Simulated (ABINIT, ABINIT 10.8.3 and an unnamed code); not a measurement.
# AlN (P6_3mc): one GW calculation in two programs

Aim: repeat a many-body step on AlN (P6_3mc) in a second program.

Calculated with ABINIT 10.8.3 and the unnamed code; PBE and many-body steps on it, plane waves.

The database entry behind the starting cell differs from later determinations by our own check (inner coordinate u about 0.002 short), so it need not match the best structure at ambient conditions.

**1. Set-up**

It takes space group P6_3mc (No. 186, hexagonal). Conventional cell: a = 3.113 Å, b = 3.113 Å, c = 4.981 Å, α = 90.00°, β = 90.00°, γ = 120.00°. Nearest to Al lie 4 N at 1.89 Å. Nearest to N lie 4 Al at 1.89 Å. Farther neighbours and most contacts between anions are not listed.

The cell and positions come from the Crystallography Open Database and are kept as given unless a step says otherwise.

**2. Empty states on the mesh, 6×6×4 mesh, 140 bands**

This step: ABINIT 10.8.3; DFT, PBE, plane waves, norm-conserving pseudopotentials.

The sums over transitions need many empty states on a uniform mesh; this step solves for them.

Input file run.abi:

```
acell 3*1.0 Angstrom
rprim 
  3.113000000011 -0.000000000003 0.000000000000
  -1.556500000003 2.695937081992 0.000000000000
  0.000000000000 0.000000000000 4.981000000000
ntypat 2
znucl 13 7
natom 4
typat 1 1 2 2
xred 
  0.333333333333 0.666666666667 0.000000000000
  0.666666666667 0.333333333333 0.500000000000
  0.333333333333 0.666666666667 0.380000000000
  0.666666666667 0.333333333333 0.880000000000
pp_dirpath "pseudos"
pseudos "Al.upf, N.upf"
ecut 36
ngkpt 6 6 4
nshiftk 1
shiftk 0 0 0
kptopt 1
chksymbreak 0
irdden 1
istwfk *1
nband 140
prtvol 0
optdriver 6
gwr_task "HDIAGO"
paral_kgb 0
occopt 1
indata_prefix "in"
outdata_prefix "out"
tmpdata_prefix "tmp"
```

Started as:

```
$ OMP_NUM_THREADS=1 mpirun -n 56 abinit run.abi > log
```

Numbers of over 12 decimals in the logs are rounded to 6 here.

Log:

```text
.Version 10.8.3 of ABINIT. v10.8.2 released Aug 2026.

 Symmetries : space group P6_3 m c (#186); Bravais hP (primitive hexag.)
[... echo of the input left out ...]
== DATASET  1 ==================================================================
-   mpi_nproc: 56, omp_nthreads: 1 (-1 if OMP is not activated)

--- !DatasetInfo
iteration_state: {dtset: 1, }
dimensions: {natom: 4, nkpt: 21, mband: 140, nsppol: 1, nspinor: 1, nspden: 1, mpw: 2934, }
cutoff_energies: {ecut:  36.0, pawecutdg:  -1.0, }
[...]
Direct band gap semiconductor
 Fundamental gap:     4.220 (eV)
   VBM:     5.314 (eV) at k: [ 0.0000E+00,  0.0000E+00,  0.0000E+00]
   CBM:     9.535 (eV) at k: [ 0.0000E+00,  0.0000E+00,  0.0000E+00]
 Direct gap:         4.220 (eV) at k: [ 0.0000E+00,  0.0000E+00,  0.0000E+00]

== END DATASET(S) ==============================================================
================================================================================

 -outvars: echo values of variables after computation  --------
           etotal      0.0000000000E+00
            nband         140
             nkpt          21
          spgroup         186
 [... the other variables as echoed above ...]

 Calculation completed.
```

This step gave:

| Quantity | Value |
| --- | --- |
| gap | 4.220 eV |
| k of the valence top | 0, 0, 0 |
| k of the conduction bottom | 0, 0, 0 |
| least direct gap | 4.220 eV |
| k points computed | 21 |
| lowest point of the top converged band, above the valence top | 105.1486 eV |

On this mesh the gap is 4.220 eV.

The density comes from a self-consistent run that is not shown.

**3. Screening, 6×6×4 mesh, 132 bands, screening to 190.5 eV**

The RPA dielectric matrix is built and inverted for each q.

This step: RPA screening on PBE, plane waves, norm-conserving pseudopotentials.

Edit run.abi of step 2 so:

```diff
@@ -22,10 +22,12 @@
 chksymbreak 0
-irdden 1
 istwfk *1
-nband 140
-prtvol 0
-optdriver 6
-gwr_task "HDIAGO"
-paral_kgb 0
 occopt 1
+irdwfk 1
+optdriver 3
+nband 132
+ecuteps 7
+inclvkb 2
+awtr 1
+symchi 1
+fftalg 112
 indata_prefix "in"
```

Log:

```text
.Version 10.8.3 of ABINIT. v10.8.2 released Aug 2026.

 Symmetries : space group P6_3 m c (#186); Bravais hP (primitive hexag.)
[... echo of the input left out ...]
== DATASET  1 ==================================================================
-   mpi_nproc: 56, omp_nthreads: 1 (-1 if OMP is not activated)

--- !DatasetInfo
iteration_state: {dtset: 1, }
dimensions: {natom: 4, nkpt: 21, mband: 132, nsppol: 1, nspinor: 1, nspden: 1, mpw: 2934, }
cutoff_energies: {ecut:  36.0, pawecutdg:  -1.0, }
electrons: {nelect:   1.60000000E+01, charge:   0.00000000E+00, occopt:   1.00000000E+00, tsmear:   1.00000000E-02, }

 SCREENING: Calculation of the susceptibility and dielectric matrices

 Based on a program developped by R.W. Godby, V. Olevano, G. Onida, and L. Reining.
 Incorporated in ABINIT by V. Olevano, G.-M. Rignanese, and M. Torrent.
.Using double precision arithmetic ; gwpc =  8

[... cell and pseudopotentials left out ...]
--------------------------------------------------------------------------------

 ==== K-mesh for the wavefunctions ====
 Number of points in the irreducible wedge :    21
[... list of points left out ...]
 Together with 12 symmetry operations and time-reversal symmetry
 yields   144 points in the full Brillouin Zone.

 ==== Q-mesh for the screening function ====
 Number of points in the irreducible wedge :    21
[... list of points left out ...]
 Together with 12 symmetry operations and time-reversal symmetry
 yields   144 points in the full Brillouin Zone.

 setmesh: FFT mesh size selected  =    20x   20x   40
          total number of points  =        16000

 vcoul_init : cutoff-mode = AUXILIARY_FUNCTION
 q-points for optical limit:   1
     1)      0.000010    0.000020    0.000030

- screening: taking advantage of time-reversal symmetry
- Maximum band index for partially occupied states nbvw = 8
- Remaining bands to be divided among processors   nbcw = 124
- Number of bands treated by each node ~2

 Number of electrons calculated from density =   16.0000; Expected =   16.0000
 average of density, n =  0.056718
 r_s =    1.6146
 omega_plasma =   22.9728 [eV]

 calculating chi0 at frequencies [eV] :
  1    0.000000E+00    0.000000E+00
  2    0.000000E+00    2.297283E+01

--------------------------------------------------------------------------------
  q-point number  1        q = ( 0.000000, 0.000000, 0.000000) [r.l.u.]
--------------------------------------------------------------------------------
[... chi0 elements left out ...]
 For q-point:  0.000010 0.000020 0.000030
  dielectric constant =   4.2135
  dielectric constant without local fields =   4.6419

  Average fulfillment of the sum rule on Im[epsilon] for q-point    1 :     85.07  [%]
[... wings left out ...]
  q-point number  2        q = ( 0.166667, 0.000000, 0.000000) [r.l.u.]
--------------------------------------------------------------------------------
[... chi0 elements left out ...]
  Average fulfillment of the sum rule on Im[epsilon] for q-point    2 :     91.56  [%]

 [... 19 further q-points ...]
```

This step gave:

```yaml
eps_infinity_with_local_fields_on_this_mesh_along_the_program_s_q_direction: 4.213
the_same_without_local_fields: 4.642
plasma_frequency: 22.97 eV
plane_waves_in_the_screening_matrix: 251
```

Local fields lower ε∞ by 9 %.

**4. ABINIT, norm-conserving, Godby-Needs plasmon pole**

The self-energy is evaluated for the states that the input lists, and the levels follow from it, in one-shot runs by the linearised quasiparticle equation.

This step: G0W0 on PBE, plane waves, norm-conserving pseudopotentials.

Edit run.abi of step 3 so:

```diff
@@ -25,9 +25,16 @@
 irdwfk 1
-optdriver 3
+optdriver 4
 nband 132
+gwcalctyp 0
+ecutsigx 36
+symsigma 1
+nkptgw 1
+kptgw 
+  0.0000000000 0.0000000000 0.0000000000
+bdgw 
+  6 10
 ecuteps 7
-inclvkb 2
-awtr 1
-symchi 1
-fftalg 112
+irdscr 1
+ppmodel 1
+fftgw 11
 indata_prefix "in"
```

Log:

```text
.Version 10.8.3 of ABINIT. v10.8.2 released Aug 2026.

 Symmetries : space group P6_3 m c (#186); Bravais hP (primitive hexag.)
[... echo of the input left out ...]
== DATASET  1 ==================================================================
-   mpi_nproc: 56, omp_nthreads: 1 (-1 if OMP is not activated)

--- !DatasetInfo
iteration_state: {dtset: 1, }
dimensions: {natom: 4, nkpt: 21, mband: 132, nsppol: 1, nspinor: 1, nspden: 1, mpw: 2934, }
cutoff_energies: {ecut:  36.0, pawecutdg:  -1.0, }
electrons: {nelect:   1.60000000E+01, charge:   0.00000000E+00, occopt:   1.00000000E+00, tsmear:   1.00000000E-02, }

 SIGMA: Calculation of the GW corrections

 Based on a program developped by R.W. Godby, V. Olevano, G. Onida, and L. Reining.
 Incorporated in ABINIT by V. Olevano, G.-M. Rignanese, and M. Torrent.
.Using double precision arithmetic ; gwpc =  8

[... cell and pseudopotentials left out ...]
--------------------------------------------------------------------------------

 ==== K-mesh for the wavefunctions ====
 Number of points in the irreducible wedge :    21
[... list of points left out ...]
 Together with 12 symmetry operations and time-reversal symmetry
 yields   144 points in the full Brillouin Zone.

 ==== Q-mesh for screening function ====
 Number of points in the irreducible wedge :    21
[... list of points left out ...]
 Together with 12 symmetry operations and time-reversal symmetry
 yields   144 points in the full Brillouin Zone.

 vcoul_init : cutoff-mode = AUXILIARY_FUNCTION
 q-points for optical limit:   1
     1)      0.000010    0.000020    0.000030
 setmesh: FFT mesh size selected  =    20x   20x   30
          total number of points  =        12000

 Number of electrons calculated from density =   16.0000; Expected =   16.0000
 average of density, n =  0.056718
 r_s =    1.6146
 omega_plasma =   22.9728 [eV]

 === KS Band Gaps ===
  >>>> For spin  1
   Minimum direct gap =   4.2205 [eV], located at k-point      :   0.0000  0.0000  0.0000
   Fundamental gap    =   4.2205 [eV], Top of valence bands at :   0.0000  0.0000  0.0000
                                       Bottom of conduction at :   0.0000  0.0000  0.0000
 SIGMA fundamental parameters:
 PLASMON POLE MODEL  1
 number of plane-waves for SigmaX                 2863
 number of plane-waves for SigmaC and W            251
 number of plane-waves for wavefunctions          2863
 number of bands                                   132
 number of independent spin polarizations            1
 number of spinorial components                      1
 number of k-points in IBZ                          21
 number of q-points in IBZ                          21
 number of symmetry operations                      12
 number of k-points in BZ                          144
 number of q-points in BZ                          144
 number of frequencies for dSigma/dE                 9
 frequency step for dSigma/dE [eV]                0.25
 number of omega for Sigma on real axis              0
 max omega for Sigma on real axis  [eV]           0.00
 zcut for avoiding poles [eV]                     0.10

 EPSILON^-1 parameters (SCR file):
 dimension of the eps^-1 matrix on file            251
 dimension of the eps^-1 matrix used               251
 number of plane-waves for wavefunctions          2863
 number of bands                                   132
 number of q-points in IBZ                          21
 number of frequencies                               2
 number of real frequencies                          1
 number of imag frequencies                          1

 matrix elements of self-energy operator (all in [eV])

 Perturbative Calculation

--- !SelfEnergy_ee
iteration_state: {dtset: 1, }
kpoint     : [   0.000,    0.000,    0.000, ]
spin       : 1
KS_gap     :    4.220
QP_gap     :    5.581
Delta_QP_KS:    1.361
data: !SigmaeeData |
     Band     E0 <VxcDFT>   SigX SigC(E0)      Z dSigC/dE  Sig(E)    E-E0       E
        6   5.135 -16.968 -20.992   3.079   0.788  -0.270 -17.712  -0.745   4.390
        7   5.135 -16.968 -20.992   3.079   0.788  -0.270 -17.712  -0.745   4.390
        8   5.314 -17.078 -21.024   3.040   0.788  -0.269 -17.791  -0.714   4.601
        9   9.535 -12.527  -8.048  -3.687   0.818  -0.223 -11.880   0.647  10.182
       10  11.990 -10.836  -5.799  -4.224   0.827  -0.209 -10.164   0.672  12.662

== END DATASET(S) ==============================================================
================================================================================

 -outvars: echo values of variables after computation  --------
           etotal      0.0000000000E+00
            nband         132
             nkpt          21
          spgroup         186
 [... the other variables as echoed above ...]

 Calculation completed.
```

This step gave:

| Item | Value |
| --- | --- |
| G0W0 gap on the points computed | 5.581 eV |
| starting gap on the mesh | 4.220 eV |
| k of the valence top | 0, 0, 0 |
| k of the conduction bottom | 0, 0, 0 |
| Z at the valence top | 0.788 |
| Z at the conduction bottom | 0.818 |
| least direct G0W0 gap on the computed points | 5.581 eV |

The gap on the mesh goes from 4.22 eV to 5.58 eV, a correction of +1.36 eV.

**5. The unnamed code, norm-conserving, Godby-Needs plasmon pole**

This step: unnamed code; G0W0 on PBE, plane waves, norm-conserving pseudopotentials.

Now the one-shot GW correction: screening in the RPA, then the self-energy of the levels asked for.

Input file input.yaml:

```yaml
crystal:
  lattice:
    - [3.113, 0.0, 0.0]
    - [-1.5565, 2.695937082, 0.0]
    - [0.0, 0.0, 4.981]
  atoms:
    - { symbol: Al, position: [0.3333333333, 0.6666666667, 0.0] }
    - { symbol: Al, position: [0.6666666667, 0.3333333333, 0.5] }
    - { symbol: "N", position: [0.3333333333, 0.6666666667, 0.38] }
    - { symbol: "N", position: [0.6666666667, 0.3333333333, 0.88] }
kpoints:
  mp_grid: { grid: [6, 6, 4] }
hamiltonian:
  xc: pbe
  pseudopotentials: { kind: nc, accuracy: standard }
scf:
  occupations: { method: fixed }
gw:
  n_empty_bands: 124
  ecut_chi: 190.48
  qp_bands: [v2, c2]
  qp_kpoints: [[0.0, 0.0, 0.0]]
  screening: { model: godby_needs }
  pair_densities: pseudo
  plasmon_pole_fit_frequency: 22.9728
basis:
  ecutwfc: 979.61
```

Started as:

```
$ dft run input.yaml --threads 56 --pin off --max-ram 73728MiB --backend cpu --events-out ev --progress --plain --runs-dir out
```

Log:

```text
Warning: basis.ecutwfc = 979.61 eV is below the records' recommended 1142.878222 eV, and the density's cutoff is lower with it unless basis.ecutrho_ratio is high enough to keep the records' density cutoff: compare with a run at a higher cutoff
Engine: dft, aarch64-unknown-linux-gnu
Pseudopotentials: kind: nc
Pseudopotential: Al, nc, valence charge 3, recommended cutoff 544.227725 eV (normal), Al.nc.paw (PseudoDojo's, or run here from an input of PseudoDojo's; its table is named by hamiltonian.pseudopotentials.accuracy)
Pseudopotential: N, nc, valence charge 5, recommended cutoff 1142.878222 eV (normal), N.nc.paw (PseudoDojo's, or run here from an input of PseudoDojo's; its table is named by hamiltonian.pseudopotentials.accuracy)
Functional definition: PBE
  parameter kappa = 0.804
  parameter beta = 0.066725
  exchange = pbe_x(kappa = kappa, mu = beta*pi^2/3)
  correlation = pbe_c(beta = beta)
Crystal: 4 atoms, lattice volume = 41.803 Å³
Basis set: ecut = 979.61 eV, 2863 PW (Γ)
Bands: 12, of which v1, the nominal top of the filled ones, is band 8 counted from 1 (7 counted from 0)
Symmetry: 12 space group operations
Space group: P63mc (ITA 186), of the structure as read, at distance tolerance 3.5e-5 Å
k-points: 21 of 144 (time reversal used)
Non-local potential: Al, projectors of the file, l = 0: 2, l = 1: 2, l = 2: 2
Non-local potential: N, projectors of the file, l = 0: 2, l = 1: 2
Initial density: superposition of atomic densities (chi_scale 0.1, normalization cell, long waves kept (reshape's long-wave potential 0.00 eV rms))
Initial wavefunctions: pseudopotential atomic-orbital guess
Functional: x = pbe(κ = 0.804, μ = 0.219515), c = pbe(β = 0.066725)
SCF iter   1: F=—  HF=-699.232511 eV  |F-HF|=—  |Δ(HF+E_count)|=         —  Δρ=1.44e-1  dr2=1.02e1  ethr=3.10e-3  ⟨swp⟩=5.4  Hψ=1436  notcnv=0  defer=42
preconditioner: auto → none  [insulator: Δε(μ)=5.492 eV  Ē_g=14.292 eV  n_scr=2 (ndim 8)  ℏωp=23.0 eV  f_vac=0.000  ε∞_Penn≈3.6]
SCF iter   2: F=—  HF=-696.621184 eV  |F-HF|=—  |Δ(HF+E_count)|=    2.61e0  Δρ=7.29e-2  dr2=1.30e0  ethr=3.10e-3  ⟨swp⟩=4.5  Hψ=860  notcnv=0  defer=42
SCF iter   3: F=—  HF=-696.284105 eV  |F-HF|=—  |Δ(HF+E_count)|=   3.37e-1  Δρ=2.17e-2  dr2=9.90e-2  ethr=3.10e-3  ⟨swp⟩=2.5  Hψ=594  notcnv=0  defer=40
SCF iter   4: F=—  HF=-696.287458 eV  |F-HF|=—  |Δ(HF+E_count)|=   3.35e-3  Δρ=1.42e-3  dr2=3.59e-4  ethr=6.19e-4  ⟨swp⟩=2.1  Hψ=306  notcnv=0  defer=42
SCF iter   5: F=—  HF=-696.287362 eV  |F-HF|=—  |Δ(HF+E_count)|=   9.61e-5  Δρ=1.62e-4  dr2=3.55e-6  ethr=2.25e-6  ⟨swp⟩=2.0  Hψ=417  notcnv=0  defer=42
SCF iter   6: F=-696.287366 eV  HF=-696.287366 eV  |F-HF|=1.18e-8  |Δ(HF+E_count)|=   3.86e-6  Δρ=1.54e-5  dr2=5.23e-8  ethr=6.25e-10  ⟨swp⟩=5.8  Hψ=1365  notcnv=0
SCF 1 converged in 6 iterations: F = -696.287366 eV  dr2 = 5.23e-8
NSCF: frozen V_eff on 21 k-points
G₀W₀ screening: q 1/21
[... further progress lines ...]
SCF converged after 6 iterations
Free energy (F): -696.287366 eV
Harris-Foulkes:  -696.287366 eV  (|F-HF|=1.18e-8)
Internal energy: -696.287366 eV  (E = F + TS)
E sigma→0 (E₀):  -696.287366 eV
Fermi energy:    7.106753 eV
--- Per-component energies (eV) ---
  E_band       = 30.144874
  E_kinetic    = 445.601251
  E_local      = -437.276305  (includes V_loc(G=0)·N_el)
  E_nonlocal   = -36.511886
  E_hartree    = 154.812001
  E_xc         = -231.249156
  E_vxc        = -251.287938  (∫ρ·V_xc dr)
  E_ewald      = -591.663270
  E_smearing   = -0.000000  (= −TS)
  E_closure    = -0.000000  (closes the sum)
  Σ components = -696.287366   (vs F -696.287366, Δ=0.00e0)
--- Band table (eV; the first three rows and the last of 21) ---
  k-point 0: bands = [... 4 lower, 6.2757, 6.9269, 6.9269, 7.1068, 11.3272, 13.7825, 17.6990, 18.2978]
  k-point 1: bands = [... 4 lower, 6.3663, 6.3663, 6.8268, 6.8268, 12.2778, 13.8970, 17.3750, 18.2654]
  k-point 2: bands = [... 4 lower, 6.5920, 6.5920, 6.5920, 6.5920, 13.5733, 13.5733, 17.4521, 17.4521]
  k-point 20: bands = [... 4 lower, 3.2771, 3.2771, 6.3250, 6.3250, 14.5460, 14.5460, 14.9859, 14.9859]
--- G₀W₀: ω_p = 22.9728 eV, 144 q-points, 124 empty bands' worth ---
  eigenvalues of the whole cell's RPA ε∞ on this k-mesh (on a slab, of 1 + 4πα/V) = 4.1797, 4.1797, 4.3272; static W/v taken at q = 0 is 0.236866
  GN-PPA: 2799540/8978985 pairs with Re ω̃² < 0 across q-mesh
  bands read: the sum over 132 bands ends inside a degenerate multiplet in 1 slot, whose members it reads at an even weight; the widest, k=19: bands 132 to 133 (counted from 1) at 1/2 each
    ik  band        ε_KS         Σx   Σc(E_QP)       V_xc       Z   E_QP_lin       E_QP  E_QP is
     0     7      6.9269   -21.0319     3.2773   -16.9679  0.7880     6.1364     6.1402  root
     0     8      7.1068   -21.0638     3.2309   -17.0778  0.7877     6.3482     6.3517  root
     0     9     11.3272    -8.0485    -3.8501   -12.5271  0.8174    11.9576    11.9558  root
     0    10     13.7825    -5.7995    -4.3765   -10.8360  0.8262    14.4450    14.4426  root
```

The job ended after 9.4 s (56 threads; peak memory 2.3 GiB).

Reading the cycles: dr2 is the Hartree energy of the density residual (eV), the measure of convergence; HF is the Harris–Foulkes estimate of the energy, which meets the free energy F at convergence.

Numbers from this step:

- G0W0 gap on the points computed: 5.604 eV
- starting gap on the mesh: 4.220 eV
- Z at the valence top: 0.7877
- Z at the conduction bottom: 0.8174
- k of the valence top: 0, 0, 0
- k of the conduction bottom: 0, 0, 0
- gap by the linearised equation: 5.609 eV

Against G0W0 in ABINIT (6×6×4 mesh, 132 bands, screening to 190.5 eV, Godby-Needs plasmon pole), the gap moves by +0.023 eV.

**6. Side by side**

Times are wall times on the hardware named with each run, good to a factor of about two.

```csv
run,mesh,bands,screening cutoff (eV),DFT gap (eV),gap on the mesh (eV),direct (eV),ε∞ used,time
"ABINIT, norm-conserving, Godby-Needs plasmon pole",6×6×4,132,190.5,4.220,5.581,5.581,4.21,-
"unnamed code, norm-conserving, Godby-Needs plasmon pole",6×6×4,132,190.48,4.220,5.604,-,4.23,9.4 s
```

**7. Summary of results**

* ABINIT, norm-conserving, Godby-Needs plasmon pole: 5.581 eV
* the unnamed code, norm-conserving, Godby-Needs plasmon pole: 5.604 eV
* known limits: not at the basis limit

In words: unnamed code, norm-conserving, Godby-Needs plasmon pole lies +0.023 eV from ABINIT, norm-conserving, Godby-Needs plasmon pole; the starts differ by +0.000 eV and the shifts by +0.023 eV. The unnamed code solves the quasiparticle equation for its root while ABINIT linearises it; linearised, the unnamed code gives 5.609 eV, +0.028 eV from ABINIT. The unnamed code builds its density on the GW mesh itself and its time holds the whole chain; ABINIT read a density from a denser mesh. Bands and cutoff are finite, so the gap is not at the basis limit. The miss can reach some tenths of an eV and take either sign; the mesh is an error of its own. In the G0W0 runs levels were corrected at 1 k point alone, so a gap called «on the mesh» is the least over those, and an edge elsewhere would be missed.

[Paths, hosts, dates, memory and timing lines, banners, echoed tables and standing remarks are left out of the program output.]

[Logs are printed without paths, hosts, clocks, repeated set-up lines and the standing remarks that a program may print on its own settings, such as how far it seeks lower states.]

[Runs of the session that timed out or met a known fault of the program may be left out.]

[Hosts, paths, dates, database ids (printed as entryN), source tags and the programs' standing remarks are cut or masked in the printed files.]

[G0W0 gaps are taken among the corrected bands and points alone; a level outside them can change the order at an edge.]

[Where the unnamed code stands beside ABINIT at settings called matched, ABINIT's density can come from a denser mesh and the files from another edition; pairs whose starting gaps differed by over 0.03 eV were left out, so agreement reads better than it is.]
